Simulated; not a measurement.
# LaTiO3 (Pm-3m): from the cell to its phonons

Aim: the vibrations of LaTiO3 (Pm-3m), their spectra, and whether the structure is stable.

Calculated with an electronic-structure code; DFT PBEsol, scalar-relativistic, plane waves, PAW; PAW set soft_1.

Report form: the programs' logs are mostly left out.

### Step 1. The starting structure

Symmetry: Pm-3m, No. 221, cubic system. Conventional cell: a = 3.920 Å, b = 3.920 Å, c = 3.920 Å, α = 90.00°, β = 90.00°, γ = 90.00°. Nearest to La lie 12 O at 2.77 Å. Nearest to Ti lie 6 O at 1.96 Å. Nearest to O lie 2 Ti at 1.96 Å and 4 La at 2.77 Å. Farther neighbours and most contacts between anions are not listed.

### Step 2. Relaxation

The cell and atoms are relaxed, since residual forces and stress would shift the frequencies.

The input, input.yaml:

```yaml
crystal:
  lattice:
    - [3.92, 0.0, 0.0]
    - [0.0, 3.92, 0.0]
    - [0.0, 0.0, 3.92]
  atoms:
    - { symbol: La, position: [0.0, 0.0, 0.0] }
    - { symbol: Ti, position: [0.5, 0.5, 0.5] }
    - { symbol: O, position: [0.5, 0.5, 0.0] }
    - { symbol: O, position: [0.0, 0.5, 0.5] }
    - { symbol: O, position: [0.5, 0.0, 0.5] }
kpoints:
  mp_grid: { grid: [10, 10, 10] }
hamiltonian:
  xc: pbesol
  pseudopotentials: { kind: paw, paw: { folder: soft_1 }, xc_functional: pbe }
scf:
  occupations: { method: gaussian, width: 0.1 }
output:
  forces: true
  stress: true
  eigenvalues: true
  write_density: true
  write_potential: true
  elf: true
  volumetric_format: npy
relax:
  adjacent_minimum: "off"
  f_tol: 0.005
  max_steps: 80
  cell: { stress_tol: 0.05 }
```

Run with:

```
$ dft run input.yaml --threads 4 --pin off --max-ram 10240MiB --backend cpu --events-out ev --progress --plain --runs-dir out
```

It took 3.9 s on 4 threads of Intel Xeon 6975P-C (Granite Rapids), shared host; peak memory 0.51 GiB; 14 s of CPU time.

This run has no spin polarisation although its electron count is odd.

The steps of the relaxation:

```
step  energy less that of the first step (eV)  largest force component (eV/Å)  pressure (GPa)  volume (Å³)
   1                                   0.0000                          0.0000           -2.06        60.24
   2                                  -0.0055                          0.0000            0.05        59.60
   3                                  -0.0055                          0.0000            0.00        59.62
  4*                                  -0.0040                          0.0000           -0.04        59.62
```

Relaxation steps marked * repeat the geometry before them on a plane-wave basis chosen anew for their cell, so energy and pressure can jump there.

The run keeps the 48 symmetry operations that it works with, so distortions that break them were not tested.

```
conventional cell, symmetrised  before  after  change
                         a (Å)   3.920  3.907  -0.3 %
                         b (Å)   3.920  3.907  -0.3 %
                         c (Å)   3.920  3.907  -0.3 %
              volume (Å³/atom)   12.05  11.92  -1.0 %
```

Final coordinates:

```xyz
5
Lattice="3.9066 0.0000 0.0000 0.0000 3.9066 0.0000 0.0000 0.0000 3.9066" Properties=species:S:1:pos:R:3 pbc="T T T"
La    0.0000    0.0000    0.0000
Ti    1.9533    1.9533    1.9533
O     1.9533    1.9533    0.0000
O     0.0000    1.9533    1.9533
O     1.9533    0.0000    1.9533
```

This step gave:

```
pressure          : -0.04369 GPa
volume per atom   : 11.92 Å³
gap on the k-mesh : 0 eV
```

Valence density in the ac plane at fractional y = 0.500, with atoms of Ti and O within 0.2 Å of it. It is the smooth field of the valence electrons, not physical close to the nuclei.

Values in e/Å³, 14 rows by 14 columns, each cell a mean:
```
 0  0  0  0  1  2  5  6  4  2  0  0  0  0
 0  0  0  0  0  1  2  3  2  1  0  0  0  0
 0  0  0  0  0  1  1  1  1  0  0  0  0  0
 1  0  0  0  0  0  1  1  1  0  0  0  0  0
 2  1  1  0  0  1  3  3  2  1  0  0  1  2
 5  4  2  1  1  3  7  9  6  2  1  1  2  4
 8  6  2  1  1  5 10 11  9  3  1  1  3  6
 6  4  2  1  1  4  8 10  7  3  1  1  2  5
 3  2  1  0  1  2  4  5  3  1  0  1  1  2
 1  1  0  0  0  1  1  1  1  0  0  0  0  1
 0  0  0  0  0  0  1  1  1  0  0  0  0  0
 0  0  0  0  0  1  2  2  2  1  0  0  0  0
 0  0  0  0  1  2  4  6  4  1  0  0  0  0
 0  0  0  0  1  3  6  8  5  2  1  0  0  0
```
Columns run along a (3.9 Å), rows up along c (3.9 Å). Atoms in or near the plane, at fractional coordinates: Ti at (0.50, 0.50), O at (0.50, 0.00), O at (0.00, 0.50).

ELF in the ac plane at fractional y = 0.500, with atoms of Ti and O within 0.2 Å of it. It is the smooth field of the valence electrons, not physical close to the nuclei.

Ten even steps from '_' (0.03) to '@' (0.81), each cell a mean:
```
____..==%%@@%%**%%@@##--____
______::**@@@@@@@@%%++..____
--::....::++******==::....--
%%##==..__..::::::..__::++##
@@@@##::..==**##**--..==%%@@
##@@@@==::%%@@%%@@**::**@@%%
==##@@==--%%%%##%%##::**@@**
**%%@@==--%%%%%%@@**::**@@%%
@@@@%%--..**%%%%%%==..++@@@@
@@%%++..__..----::..__::**%%
++==::....--======::....::==
....__::++%%@@@@@@##==..__..
____..==%%@@%%##@@@@##::____
____..++@@@@**==##@@%%--____
```
Columns run along a (3.9 Å), rows up along c (3.9 Å). Atoms in or near the plane, at fractional coordinates: Ti at (0.50, 0.50), O at (0.50, 0.00), O at (0.00, 0.50).

Electrostatic potential energy in the ac plane at fractional y = 0.500, with atoms of Ti and O within 0.2 Å of it. With pseudopotentials it is smooth inside the atoms' cores, unlike the true potential.

Ten even steps from '0' (-29 eV) to '9' (16 eV), each cell a mean:
```
99999300159999
99999732489999
99999877899999
99998755679999
46897321247985
01684100026841
00474000015720
01574100025730
24886210137873
89998644478999
99999877899999
99999854689999
99999410169999
99998200049999
```
Columns run along a (3.9 Å; values clipped at the 3rd and 97th percentile), rows up along c (3.9 Å). Atoms in or near the plane, at fractional coordinates: Ti at (0.50, 0.50), O at (0.50, 0.00), O at (0.00, 0.50).

In this step the volume went from 12.05 to 11.92 Å³/atom.

### Step 3. Tight relaxation

Phonons need a cell at rest on their own settings, so the relaxation is repeated with tight tolerances on forces and stress, using the mesh and the filling of the phonon run that follows.

The input, input.yaml:

```yaml
crystal:
  lattice:
    - [3.9065692113, 0.0, 0.0]
    - [0.0, 3.9065692113, 0.0]
    - [0.0, 0.0, 3.9065692113]
  atoms:
    - { symbol: La, position: [0.0, 0.0, 0.0] }
    - { symbol: Ti, position: [0.5, 0.5, 0.5] }
    - { symbol: O, position: [0.5, 0.5, 0.0] }
    - { symbol: O, position: [0.0, 0.5, 0.5] }
    - { symbol: O, position: [0.5, 0.0, 0.5] }
kpoints:
  mp_grid: { grid: [12, 12, 12] }
hamiltonian:
  xc: pbesol
  pseudopotentials: { kind: paw, paw: { folder: soft_1 }, xc_functional: pbe }
scf:
  occupations: { method: methfessel_paxton, width: 0.2 }
output:
  forces: true
  stress: true
  eigenvalues: true
relax:
  adjacent_minimum: "off"
  f_tol: 0.001
  max_steps: 60
  cell: { stress_tol: 0.01 }
```

Elapsed: 4.4 s, on 4 threads; peak memory 0.52 GiB.

Little changed from the start: no atom moved by 0.005 Å and no cell edge by 0.1 %.

This step gave:

* pressure: -5.52e-4 GPa

The forces vanish by symmetry and the pressure is -0.001 GPa, within the tolerances set. The cell now holds 11.92 Å³/atom.

### Step 4. Linear response at the zone centre

The zone centre comes first: it holds the modes that light can see, as far as symmetry allows. No field response is asked, since the mesh shows no gap.

input.yaml, the sections that differ from step 3:

```yaml
crystal:
  lattice:
    - [3.9058191883, 0.0, 0.0]
    - [0.0, 3.9058191883, 0.0]
    - [0.0, 0.0, 3.9058191883]
  atoms:
    - { symbol: La, position: [0.0, 0.0, 0.0] }
    - { symbol: Ti, position: [0.5, 0.5, 0.5] }
    - { symbol: O, position: [0.5, 0.5, 0.0] }
    - { symbol: O, position: [0.0, 0.5, 0.5] }
    - { symbol: O, position: [0.5, 0.0, 0.5] }
output:
  eigenvalues: true
phonons:
  method: dfpt
# kpoints, hamiltonian, scf: as in step 3
# relax: removed
```

The job ended after 50 s (4 threads; peak memory 2.4 GiB; 3.1 min of CPU time).

This run has no spin polarisation, although Ti can carry a moment.

Numbers from this step:

```
sum-rule residual before enforcement                    : 8.63e-5 eV/Å²
point group                                             : m-3m
highest optical mode at the zone centre (no LO-TO term) : 638.0 cm⁻¹
lowest optical zone-centre mode                         : 74.64 cm⁻¹
```

Patterns of degenerate modes are one choice out of their space. The modes at Γ (shares of kinetic energy by element, %):

| mode | frequency (cm⁻¹) | symmetry | La % | Ti % | O % |
| --- | --- | --- | --- | --- | --- |
| 1 | 0.0 | acoustic | 59 | 20 | 20 |
| 2 | 0.0 | acoustic | 59 | 20 | 20 |
| 3 | 0.0 | acoustic | 59 | 20 | 20 |
| 4 | 74.6 | T1u | 40 | 21 | 39 |
| 5 | 74.6 | T1u | 40 | 21 | 39 |
| 6 | 74.6 | T1u | 40 | 21 | 39 |
| 7 | 255.9 | T2u | 0 | 0 | 100 |
| 8 | 255.9 | T2u | 0 | 0 | 100 |
| 9 | 255.9 | T2u | 0 | 0 | 100 |
| 10 | 369.6 | T1u | 1 | 45 | 54 |
| 11 | 369.6 | T1u | 1 | 45 | 54 |
| 12 | 369.6 | T1u | 1 | 45 | 54 |
| 13 | 638.0 | T1u | 0 | 13 | 87 |
| 14 | 638.0 | T1u | 0 | 13 | 87 |
| 15 | 638.0 | T1u | 0 | 13 | 87 |

Displacements in mode 6 (74.6 cm⁻¹), the largest set to 1:
```
La1  0.00  0.55  0.42
Ti2  0.00 -0.68 -0.52
O3   0.00 -1.00 -0.57
O4   0.00 -1.00 -0.76
O5   0.00 -0.75 -0.76
```

Displacements in mode 15 (638.0 cm⁻¹), the largest set to 1:
```
La1  0.00  0.00  0.00
Ti2  0.00 -0.04 -0.23
O3   0.00 -0.03  1.00
O4   0.00 -0.03 -0.15
O5   0.00  0.18 -0.15
```

Before it was imposed, the acoustic sum rule was missed by 8.6e-5 eV/Å². Small misses are needed for a sound result but don't prove that mesh and cutoff are converged. The lowest optical mode is real, 74.6 cm⁻¹.

### Step 5. Response at finite wavevector

Stability and thermal properties need the whole zone. Linear response on a 4×4×4 q mesh gives force constants as far as a supercell of that size would.

input.yaml: that of step 4 with these lines changed.

```diff
@@ -22 +22,8 @@
   method: dfpt
+  qmesh: [4, 4, 4]
+  temperatures: { t_max: 1000, t_step: 50 }
+  qpath:
+    path:
+      - [[0.0, 0.0, 0.0], [0.0, 0.5, 0.0], [0.5, 0.5, 0.0], [0.0, 0.0, 0.0], [0.5, 0.5, 0.5], [0.0, 0.5, 0.0]]
+      - [[0.5, 0.5, 0.5], [0.5, 0.5, 0.0]]
+    npoints: 10
```

The job ended after 24 min (4 threads; peak memory 6.8 GiB).

Numbers from this step:

```
sum-rule residual before enforcement                    : 8.67e-5 eV/Å²
lowest frequency on the path                            : -145.6 cm⁻¹
highest frequency on the path or at a solved wavevector : 765.7 cm⁻¹
lowest mode on the q mesh (acoustic modes at Γ apart)   : -145.6 cm⁻¹
```

Frequencies (cm⁻¹) solved at each irreducible wavevector; negative means imaginary. Frequencies by wavevector, by row:

| q in reciprocal lattice units | star | mode 1 | mode 2 | mode 3 | mode 4 | mode 13 | mode 14 | mode 15 |
| --- | --- | --- | --- | --- | --- | --- | --- | --- |
| 0 0 0 | 1 | 0 | 0 | 0 | 74.6 | 638 | 638 | 638 |
| 0 0 0.25 | 6 | 41.3 | 41.3 | 97.9 | 97.9 | 632.7 | 632.7 | 652.6 |
| 0 0 -0.5 | 3 | 46.5 | 46.5 | 143.2 | 144.2 | 627 | 627 | 662.9 |
| 0 0.25 0.25 | 12 | 43.5 | 72 | 97 | 130.5 | 627.8 | 639.3 | 667.5 |
| 0 0.25 -0.5 | 12 | 43.9 | 64.5 | 90.4 | 114.9 | 622.1 | 636.9 | 692.3 |
| 0 -0.5 -0.5 | 3 | -133.1 | 46.2 | 90.8 | 90.8 | 617.1 | 639.5 | 716 |
| 0.25 0.25 0.25 | 8 | 69.5 | 69.5 | 86.5 | 137.1 | 640.4 | 640.4 | 682.7 |
| 0.25 0.25 -0.5 | 12 | 55.2 | 67.7 | 71.7 | 100.7 | 639.2 | 647.7 | 712.7 |
| 0.25 -0.5 -0.5 | 6 | -140.9 | 71.5 | 82.3 | 82.3 | 650.4 | 651.3 | 740 |
| -0.5 -0.5 -0.5 | 1 | -145.6 | -145.6 | -145.6 | 89.2 | 661.9 | 661.9 | 765.7 |

Interpolated from a 4×4×4 q mesh. The phonon branches at the labelled points (cm⁻¹):

```csv
point,branch 1,branch 2,branch 3,branch 4,branch 12,branch 13,branch 14,branch 15
Γ,0,0,0,75,370,638,638,638
halfway,41,41,98,98,404,633,633,653
X,46,46,143,144,452,627,627,663
halfway,44,64,90,115,443,622,637,692
M,-133,46,91,91,420,617,640,716
halfway,44,72,97,130,406,628,639,668
Γ,0,0,0,75,370,638,638,638
halfway,70,70,86,137,404,640,640,683
R,-146,-146,-146,89,397,662,662,766
halfway,55,68,72,101,435,639,648,713
X,46,46,143,144,452,627,627,663
jump to R,-146,-146,-146,89,397,662,662,766
halfway,-141,72,82,82,414,650,651,740
M,-133,46,91,91,420,617,640,716
```

The phonon density of states has structure finer than the step of the table below, so its rows give means over 25 cm⁻¹, whole bins alone (the curve runs from -145 to 765 cm⁻¹). Peaks (cm⁻¹: height): 45.0: 0.0507, 85.0: 0.0578, 345.0: 0.0385, 635.0: 0.0963.

Tetrahedra on a 16×16×16 mesh, mean over bins of 10 cm-1. Interpolated from a 4×4×4 q mesh. Phonon density of states against wavenumber; means over each step:

```csv
wavenumber (cm⁻¹),phonon density of states (1/cm⁻¹/cell)
-125,0.00470
-100,0.00410
-75,0.00311
-50,0.00218
-25,0.00200
0,0.00221
25,0.00665
50,0.0415
75,0.0379
100,0.0435
125,0.0265
150,0.0231
175,0.0154
200,0.0168
225,0.0178
250,0.0244
275,0.0213
300,0.0247
325,0.0324
350,0.0375
375,0.0328
400,0.0260
425,0.0253
450,0.00729
475,2.2e-5
500,0
525,0
550,0
575,0
600,2.4e-4
625,0.0433
650,0.0427
675,0.0130
700,0.0113
725,0.00687
750,0.00240
```

The partial phonon density of states has structure finer than the step of the table below, so its rows give means over 25 cm⁻¹, whole bins alone (the curve runs from -153 to 797 cm⁻¹). Peaks (cm⁻¹: height): La 50.2: 0.0465, 92.0: 0.0437; O 139.8: 0.0226, 343.0: 0.0219, 635.7: 0.0701; Ti 145.8: 0.00589, 259.3: 0.00621, 348.9: 0.0160, 635.7: 0.0068.

Phonopy on the run's constants, 15x15x15 mesh, Gaussian sigma 6.8 cm-1. Interpolated from a 4×4×4 q mesh. The partial phonon density of states by wavenumber; means over each step; values in 1/cm⁻¹/cell:

```
wavenumber (cm⁻¹)       La        O       Ti
             -125   5.4e-6  0.00508   7.8e-6
             -100   1.5e-5  0.00376   1.1e-5
              -75   3.8e-5  0.00436   2.5e-5
              -50   2.8e-5  0.00236   2.5e-5
              -25   8.2e-6   2.8e-4   5.2e-6
                0   8.9e-5   9.9e-5   2.5e-5
               25  0.00421   7.0e-4   2.2e-4
               50   0.0386  0.00352   4.4e-4
               75   0.0359  0.00575   9.5e-4
              100   0.0307  0.00827  0.00250
              125  0.00742   0.0133  0.00400
              150   9.2e-4   0.0182  0.00556
              175   1.1e-4   0.0110  0.00381
              200   6.3e-5   0.0125  0.00368
              225   4.1e-5   0.0149  0.00442
              250   3.5e-5   0.0178  0.00563
              275   2.6e-5   0.0163  0.00496
              300   3.1e-5   0.0178  0.00653
              325   6.5e-5   0.0202   0.0125
              350   2.4e-4   0.0213   0.0158
              375   4.5e-4   0.0184   0.0139
              400   4.6e-4   0.0140   0.0118
              425   3.7e-4   0.0130   0.0115
              450   7.5e-5  0.00384  0.00395
              475        0   2.6e-5   3.1e-5
              500        0        0        0
              525        0        0        0
              550        0        0        0
              575        0        0        0
              600        0   8.0e-4   1.2e-4
              625        0   0.0373  0.00420
              650        0   0.0408  0.00280
              675        0   0.0128   3.9e-4
              700        0   0.0109   2.1e-4
              725        0  0.00682   8.3e-5
              750        0  0.00245   2.0e-5
              775        0   2.6e-4   9.4e-7
```

Symmetry leaves 10 wavevectors to solve. The lowest mode among them, the acoustic zeros apart, lies at q = (-0.5, -0.5, -0.5) and is imaginary, 145.6i cm⁻¹, so the energy falls along it.

### Step 6. Another isotope, element O, natural mass 15.999 amu

An isotope changes the mass and not the force constants, so no new electronic calculation is needed; the shifts show which modes move this element.

The same force constants with the mass of O changed from 15.999 to 17.999 u (phonopy, no LO-TO term). Both lists are sorted by frequency; levels can cross, so a row need not hold one and the same mode. Modes under 3 cm⁻¹ are left out. Isotope shifts, by row, the first 40 of 57 rows:

| q | rank | natural mass (cm⁻¹) | changed mass (cm⁻¹) |
| --- | --- | --- | --- |
| 0 0 0 | 4 | 74.64 | 72.93 |
| 0 0 0 | 5 | 74.64 | 72.93 |
| 0 0 0 | 6 | 74.64 | 72.93 |
| 0 0 0 | 7 | 255.9 | 241.3 |
| 0 0 0 | 8 | 255.9 | 241.3 |
| 0 0 0 | 9 | 255.9 | 241.3 |
| 0 0 0 | 10 | 369.6 | 358.1 |
| 0 0 0 | 11 | 369.6 | 358.1 |
| 0 0 0 | 12 | 369.6 | 358.1 |
| 0 0 0 | 13 | 638 | 606.6 |
| 0 0 0 | 14 | 638 | 606.6 |
| 0 0 0 | 15 | 638 | 606.6 |
| 0 0 0.25 | 1 | 41.31 | 41.25 |
| 0 0 0.25 | 2 | 41.31 | 41.25 |
| 0 0 0.25 | 3 | 97.92 | 94.59 |
| 0 0 0.25 | 4 | 97.92 | 94.59 |
| 0 0 0.25 | 5 | 99.76 | 99.74 |
| 0 0 0.25 | 6 | 202.1 | 194.5 |
| 0 0 0.25 | 7 | 251.1 | 236.8 |
| 0 0 0.25 | 8 | 251.1 | 236.8 |
| 0 0 0.25 | 9 | 270.7 | 255.2 |
| 0 0 0.25 | 10 | 350.4 | 339.4 |
| 0 0 0.25 | 11 | 350.4 | 339.4 |
| 0 0 0.25 | 12 | 403.9 | 394.2 |
| 0 0 0.25 | 13 | 632.7 | 601.6 |
| 0 0 0.25 | 14 | 632.7 | 601.6 |
| 0 0 0.25 | 15 | 652.6 | 617.6 |
| 0 0 -0.5 | 1 | 46.49 | 46.48 |
| 0 0 -0.5 | 2 | 46.49 | 46.48 |
| 0 0 -0.5 | 3 | 143.2 | 139.7 |
| 0 0 -0.5 | 4 | 144.2 | 139.7 |
| 0 0 -0.5 | 5 | 144.2 | 143.1 |
| 0 0 -0.5 | 6 | 254.1 | 239.6 |
| 0 0 -0.5 | 7 | 254.1 | 239.6 |
| 0 0 -0.5 | 8 | 273 | 263.5 |
| 0 0 -0.5 | 9 | 283.8 | 267.5 |
| 0 0 -0.5 | 10 | 342 | 329.9 |
| 0 0 -0.5 | 11 | 342 | 329.9 |
| 0 0 -0.5 | 12 | 452.4 | 441.9 |
| 0 0 -0.5 | 13 | 627 | 596.2 |

A mode of this element alone would shift by -5.72 %. The highest zone-centre frequency without the field goes from 638.0 to 606.6 cm⁻¹ (-4.9 %). The product of the frequency ratios over all optical modes at Γ is 0.611; the product rule, (m/m′)^(3k/2) (M′/M)^(3/2) with k = 3 such atoms and M the mass of the cell, gives 0.611.

### Step 7. Isotope substitution, element Ti, natural mass 47.867 amu

The same for Ti, from 47.87 to 49.94 u.

A mode of this element alone would shift by -2.10 %. The highest zone-centre frequency without the field goes from 638.0 to 636.3 cm⁻¹ (-0.3 %). The product of the frequency ratios over all optical modes at Γ is 0.951; the product rule, (m/m′)^(3k/2) (M′/M)^(3/2) with k = 1 such atoms and M the mass of the cell, gives 0.951.

### Step 8. Outcome

| Item | Value |
| --- | --- |
| space group after relaxation (within 0.01 Å) | Pm-3m |
| volume per atom | 11.9 Å³ |
| electronic character | no gap on this mesh |
| highest optical mode at the zone centre (no LO-TO term) | 638 cm⁻¹ |
| lowest optical zone-centre mode | 74.6 cm⁻¹ |
| lowest mode on the q mesh (acoustic modes at Γ apart) | -146 cm⁻¹ |
| highest frequency on the path or at a solved wavevector | 766 cm⁻¹ |
| imaginary modes on the 4×4×4 q mesh | yes |

**Reading.** Modes are clearly imaginary (beyond 10i cm⁻¹) at 3 of the 10 irreducible wavevectors, most at q = (-0.5, -0.5, -0.5) (145.6i cm⁻¹), so this structure is not a minimum of the energy. The optical modes at Γ span 75 to 638 cm⁻¹. The highest mode in this list at Γ, 638.0 cm⁻¹, is mostly motion of O (87 % of the kinetic energy). With no gap, or one that is small against the smearing, the frequencies hang on the k mesh and the smearing, most of all near Kohn anomalies. The phonon runs are without spin polarisation, although the cell has an odd electron count. Spin-orbit coupling is left out, which can matter for the heavy elements here. The PAW files were made for PBE and serve the other functionals too. A phonon run warned that its eigensolver left some bands unconverged in a pass. These are harmonic frequencies at zero temperature: anharmonic shifts, linewidths and thermal expansion are left out.

[Logs are printed without paths, hosts, clocks, repeated set-up lines and the standing remarks that a program may print on its own settings, such as how far it seeks lower states.]

[Hosts, paths, dates, database ids (printed as entryN), source tags and the programs' standing remarks are cut or masked in the printed files.]
